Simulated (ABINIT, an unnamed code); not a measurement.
# Quasiparticle gap of K2NaAlH6 (Fm-3m) in ABINIT

Aim: the G0W0 gap of K2NaAlH6 (Fm-3m) on LDA, step by step.

Main program and level: ABINIT 10.8.3; LDA and many-body steps on it, plane waves.

This is a report of a sequence of runs, with most program output left out.

## 1. The structure

Symmetry: Fm-3m, No. 225, cubic system. The conventional cell has a = 8.028 Å, b = 8.028 Å, c = 8.028 Å, α = 90.00°, β = 90.00°, γ = 90.00°. K has 12 H at 2.85 Å nearest. Nearest to Na lie 6 H at 2.25 Å. Nearest to Al lie 6 H at 1.76 Å. Nearest to H lie 1 Al at 1.76 Å and 1 Na at 2.25 Å and 4 H at 2.49 Å and 4 K at 2.85 Å. Farther neighbours are not listed.

Coordinates:

```cif
data_structure
_symmetry_space_group_name_H-M 'P 1'
_symmetry_Int_Tables_number 1
_cell_length_a 5.6767
_cell_length_b 5.6767
_cell_length_c 5.6767
_cell_angle_alpha 60.000
_cell_angle_beta 60.000
_cell_angle_gamma 60.000
_cell_volume 129.35
loop_
_atom_site_label
_atom_site_type_symbol
_atom_site_fract_x
_atom_site_fract_y
_atom_site_fract_z
_atom_site_occupancy
K1 K 0.25000 0.25000 0.25000 1
K2 K 0.75000 0.75000 0.75000 1
Na3 Na 0.50000 0.50000 0.50000 1
Al4 Al 0.00000 0.00000 0.00000 1
H5 H 0.21953 0.78047 0.21953 1
H6 H 0.21953 0.78047 0.78047 1
H7 H 0.78047 0.21953 0.78047 1
H8 H 0.78047 0.21953 0.21953 1
H9 H 0.78047 0.78047 0.21953 1
H10 H 0.21953 0.21953 0.78047 1
```

The cell and positions are those that the Materials Project relaxed with its own functionals (PBE, PBE+U or r2SCAN), kept fixed.

## 2. Ground state

This step: ABINIT 10.8.3; DFT, LDA, plane waves, norm-conserving pseudopotentials.

The ground-state density comes first.

Input file run.abi:

```
acell 3*1.0 Angstrom
rprim 
  0.000000000000 4.014033150000 4.014033150000
  4.014033150000 0.000000000000 4.014033150000
  4.014033150000 4.014033150000 0.000000000000
ntypat 4
znucl 19 11 13 1
natom 10
typat 1 1 2 3 4 4 4 4 4 4
xred 
  0.250000000000 0.250000000000 0.250000000000
  0.750000000000 0.750000000000 0.750000000000
  0.500000000000 0.500000000000 0.500000000000
  0.000000000000 0.000000000000 0.000000000000
  0.219525020000 0.780474980000 0.219525020000
  0.219525020000 0.780474980000 0.780474980000
  0.780474980000 0.219525020000 0.780474980000
  0.780474980000 0.219525020000 0.219525020000
  0.780474980000 0.780474980000 0.219525020000
  0.219525020000 0.219525020000 0.780474980000
pp_dirpath "pseudos"
pseudos "K.upf, Na.upf, Al.upf, H.upf"
ecut 38
ngkpt 4 4 4
nshiftk 1
shiftk 0 0 0
kptopt 1
chksymbreak 0
nband 27
occopt 1
tolvrs 1e-10
nstep 60
prtwf 0
optforces 0
optstress 0
indata_prefix "in"
outdata_prefix "out"
tmpdata_prefix "tmp"
```

Started as:

```
OMP_NUM_THREADS=1 mpirun -n 4 abinit run.abi > log
```

Wall time 50 s (4 MPI ranks of Arm Neoverse N1, shared host); peak memory 0.47 GiB; 3.3 min of CPU time.

This step gave:

```
total energy               : -3030.5205 eV
gap                        : 2.023 eV
k of the valence top       : 0.5, 0.5, 0
k of the conduction bottom : 0, 0, 0
least direct gap           : 2.510 eV
```

The gap is indirect, with the least direct gap 0.49 eV higher.

## 3. Bands along the symmetry lines

The cheap functional maps the bands first; the places of the edges decide which points the dearer methods must see.

Changes to run.abi since step 2:

```diff
@@ -23,14 +23,40 @@
 ecut 38
-ngkpt 4 4 4
-nshiftk 1
-shiftk 0 0 0
-kptopt 1
-chksymbreak 0
-nband 27
-occopt 1
-tolvrs 1e-10
-nstep 60
+iscf -2
+irdden 1
+kptopt 0
+nkpt 26
+kpt 
+  0.00000000 0.00000000 0.00000000
+  0.12500000 0.00000000 0.12500000
+  0.25000000 0.00000000 0.25000000
+  0.37500000 0.00000000 0.37500000
+  0.50000000 0.00000000 0.50000000
+  0.53125000 0.06250000 0.53125000
+  0.56250000 0.12500000 0.56250000
+  0.59375000 0.18750000 0.59375000
+  0.62500000 0.25000000 0.62500000
+  0.37500000 0.37500000 0.75000000
+  0.28125000 0.28125000 0.56250000
+  0.18750000 0.18750000 0.37500000
+  0.09375000 0.09375000 0.18750000
+  0.00000000 0.00000000 0.00000000
+  0.12500000 0.12500000 0.12500000
+  0.25000000 0.25000000 0.25000000
+  0.37500000 0.37500000 0.37500000
+  0.50000000 0.50000000 0.50000000
+  0.50000000 0.43750000 0.56250000
+  0.50000000 0.37500000 0.62500000
+  0.50000000 0.31250000 0.68750000
+  0.50000000 0.25000000 0.75000000
+  0.50000000 0.18750000 0.68750000
+  0.50000000 0.12500000 0.62500000
+  0.50000000 0.06250000 0.56250000
+  0.50000000 0.00000000 0.50000000
+istwfk *1
+nband 25
+nbdbuf 2
+tolwfr 1e-08
+nstep 40
 prtwf 0
-optforces 0
-optstress 0
+prtvol 0
 indata_prefix "in"
```

Elapsed: 97 s, on 4 MPI ranks; peak memory 0.43 GiB.

Numbers from this step:

- gap: 2.023 eV
- k of the valence top: 0.5, 0, 0.5
- k of the conduction bottom: 0, 0, 0
- least direct gap: 2.510 eV

The gap is 2.023 eV, as in the run before at this level.

The electronic bands at the labelled points (eV, zero at the top of the highest filled band):

```csv
point,band 15,band 16,band 17,band 18,band 19,band 20,band 21,band 22
Γ,-2.63,-2.63,-0.49,-0.49,2.02,5.33,5.33,5.33
halfway,-2.55,-2.55,-1.11,-0.26,3.37,4.09,5.57,5.57
X,-2.47,-2.47,-1.91,0.00,3.23,5.33,5.33,5.44
halfway,-2.65,-2.45,-1.74,-0.10,3.37,5.24,5.40,5.55
U,-2.95,-2.41,-1.43,-0.34,3.74,5.04,5.27,5.33
jump to K,-2.95,-2.41,-1.43,-0.34,3.74,5.04,5.27,5.33
halfway,-2.62,-2.42,-0.76,-0.60,3.27,4.60,5.00,5.24
Γ,-2.63,-2.63,-0.49,-0.49,2.02,5.33,5.33,5.33
halfway,-2.50,-2.50,-0.61,-0.61,2.87,4.71,5.02,5.40
L,-2.35,-2.35,-0.75,-0.75,3.27,3.91,5.68,5.68
halfway,-2.63,-2.41,-1.05,-0.61,3.84,4.54,4.83,5.30
W,-2.87,-2.76,-1.26,-0.47,4.27,4.27,5.64,5.71
halfway,-2.65,-2.60,-1.60,-0.19,3.52,5.16,5.44,5.45
X,-2.47,-2.47,-1.91,0.00,3.23,5.33,5.33,5.44
```

## 4. Empty states on the mesh, 2×2×2 mesh, 89 bands

The sums over transitions need many empty states on a uniform mesh; this step solves for them.

Input file run.abi:

```
acell 3*1.0 Angstrom
rprim 
  0.000000000000 4.014033150000 4.014033150000
  4.014033150000 0.000000000000 4.014033150000
  4.014033150000 4.014033150000 0.000000000000
ntypat 4
znucl 19 11 13 1
natom 10
typat 1 1 2 3 4 4 4 4 4 4
xred 
  0.250000000000 0.250000000000 0.250000000000
  0.750000000000 0.750000000000 0.750000000000
  0.500000000000 0.500000000000 0.500000000000
  0.000000000000 0.000000000000 0.000000000000
  0.219525020000 0.780474980000 0.219525020000
  0.219525020000 0.780474980000 0.780474980000
  0.780474980000 0.219525020000 0.780474980000
  0.780474980000 0.219525020000 0.219525020000
  0.780474980000 0.780474980000 0.219525020000
  0.219525020000 0.219525020000 0.780474980000
pp_dirpath "pseudos"
pseudos "K.upf, Na.upf, Al.upf, H.upf"
ecut 38
ngkpt 2 2 2
nshiftk 1
shiftk 0 0 0
kptopt 1
chksymbreak 0
iscf -2
irdden 1
istwfk *1
nband 89
nbdbuf 8
tolwfr 1e-09
nstep 60
prtvol 0
indata_prefix "in"
outdata_prefix "out"
tmpdata_prefix "tmp"
```

It took 56 s on 4 MPI ranks; peak memory 0.39 GiB; 3.8 min of CPU time.

Numbers from this step:

```
gap                                                           : 2.023 eV
k of the valence top                                          : 0.5, 0.5, 0
k of the conduction bottom                                    : 0, 0, 0
least direct gap                                              : 2.510 eV
k points computed                                             : 3
lowest point of the top converged band, above the valence top : 29.62 eV
```

On this mesh the gap is 2.023 eV.

## 5. Screening, 2×2×2 mesh, 81 bands, screening to 98 eV

The RPA dielectric matrix is built and inverted for each q.

This step: RPA screening on LDA, plane waves, norm-conserving pseudopotentials.

Changes to run.abi since step 4:

```diff
@@ -28,10 +28,11 @@
 chksymbreak 0
-iscf -2
-irdden 1
 istwfk *1
-nband 89
-nbdbuf 8
-tolwfr 1e-09
-nstep 60
-prtvol 0
+occopt 1
+irdwfk 1
+optdriver 3
+nband 81
+ecuteps 3.6
+inclvkb 2
+awtr 1
+symchi 1
 indata_prefix "in"
```

Elapsed: 25 s, on 4 MPI ranks; peak memory 1.2 GiB; 99 s of CPU time.

This step gave:

* ε∞ with local fields, on this mesh, along the program's q direction: 3.765
* the same without local fields: 4.309
* plasma frequency: 19.59 eV
* plane waves in the screening matrix: 283

Local fields lower ε∞ by 13 %. On a Γ-centred mesh this coarse the value itself is usually too large, while a short band sum pulls it down.

## 6. Self-energy, 2×2×2 mesh, 81 bands, screening to 98 eV

The self-energy is evaluated for the states that the input lists, and the levels follow from it, in one-shot runs by the linearised quasiparticle equation.

This step: G0W0 on LDA, plane waves, norm-conserving pseudopotentials.

Changes to run.abi since step 5:

```diff
@@ -31,8 +31,17 @@
 irdwfk 1
-optdriver 3
+optdriver 4
 nband 81
+gwcalctyp 0
+ecutsigx 38
+symsigma 1
+nkptgw 2
+kptgw 
+  0.5000000000 0.5000000000 0.0000000000
+  0.0000000000 0.0000000000 0.0000000000
+bdgw 
+  17 21
+  17 22
 ecuteps 3.6
-inclvkb 2
-awtr 1
-symchi 1
+irdscr 1
+ppmodel 1
 indata_prefix "in"
```

It took 14 s on 4 MPI ranks; peak memory 1.1 GiB; 55 s of CPU time.

This step gave:

| Item | Value |
| --- | --- |
| G0W0 gap on the points computed | 4.139 eV |
| starting gap on the mesh | 2.023 eV |
| k of the valence top | 0.5, 0.5, 0 |
| k of the conduction bottom | 0, 0, 0 |
| Z at the valence top | 0.801 |
| Z at the conduction bottom | 0.833 |
| least direct G0W0 gap on the computed points | 4.597 eV |

The gap on the mesh goes from 2.02 eV to 4.14 eV, a correction of +2.12 eV.

Limits: finite bands, cutoff and mesh; coarse k mesh. v1 is the top filled band, c1 the lowest empty one. Levels before and after the correction, in eV, zero at the valence-band top of each column:

```csv
,conduction bottom,valence top
Kohn-Sham,2.02,0.00
G0W0,4.14,0.00
```

```csv
,level,energy (eV)
Kohn-Sham,(0.5 0.5 0) v2,-1.914
Kohn-Sham,(0.5 0.5 0) v1,0.000
Kohn-Sham,(0.5 0.5 0) c1,3.228
Kohn-Sham,(0.5 0.5 0) c2-c3,5.331
Kohn-Sham,Γ v2-v1,-0.487
Kohn-Sham,Γ c1,2.023
Kohn-Sham,Γ c2-c4,5.335
G0W0,(0.5 0.5 0) v2,-1.965
G0W0,(0.5 0.5 0) v1,0.000
G0W0,(0.5 0.5 0) c1,5.507
G0W0,(0.5 0.5 0) c2-c3,7.906
G0W0,Γ v2-v1,-0.458
G0W0,Γ c1,4.139
G0W0,Γ c2-c4,7.519
```

## 7. Where the time went

Times are wall times on 4 MPI ranks of Arm Neoverse N1, shared host, good to a factor of about two.

```csv
step,time,share,memory (GiB)
ground state,50 s,21 %,0.47
bands along the symmetry lines,97 s,40 %,0.43
empty states on the mesh,56 s,23 %,0.39
screening,25 s,10 %,1.2
self-energy,14 s,6 %,1.1
```

## 8. What came out

| Item | Value |
| --- | --- |
| LDA gap | 2.02 eV, indirect |
| G0W0 gap on the mesh | 4.14 eV |
| GW settings | 2×2×2 mesh, 81 bands, screening to 98 eV, Godby-Needs plasmon pole |
| known limits | not at the basis limit; coarse k mesh |

In words: G0W0 moves the gap on the mesh from 2.02 eV to 4.14 eV (+2.12 eV), with Z of 0.80 and 0.83 at the edges. Local fields lower the RPA ε∞ on this mesh from 4.31 to 3.76; a Γ-centred mesh this coarse tends to raise both, most where the direct gap is narrow, while a short band sum lowers them. Only 2 of the mesh's irreducible points were corrected, so a valley elsewhere could overtake. The dearest step here is «bands along the symmetry lines». Bands and cutoff are finite, so the gap is not at the basis limit. The miss can reach some tenths of an eV and take either sign; the mesh is an error of its own. In the G0W0 run levels were corrected at 2 k points alone, so a gap called «on the mesh» is the least over those, and an edge elsewhere would be missed. The 2×2×2 mesh is coarse for this cell, which bears on the long-range parts of exchange and screening.

[Paths, hosts, dates, memory and timing lines, banners, echoed tables and standing remarks are left out of the program output.]

[Logs are printed without paths, hosts, clocks, repeated set-up lines and the standing remarks that a program may print on its own settings, such as how far it seeks lower states.]

[Runs of the session that timed out or met a known fault of the program may be left out.]

[Hosts, paths, dates, database ids (printed as entryN), source tags and the programs' standing remarks are cut or masked in the printed files.]

[G0W0 gaps are taken among the corrected bands and points alone; a level outside them can change the order at an edge.]

[Where the unnamed code stands beside ABINIT at settings called matched, ABINIT's density can come from a denser mesh and the files from another edition; pairs whose starting gaps differed by over 0.03 eV were left out, so agreement reads better than it is.]
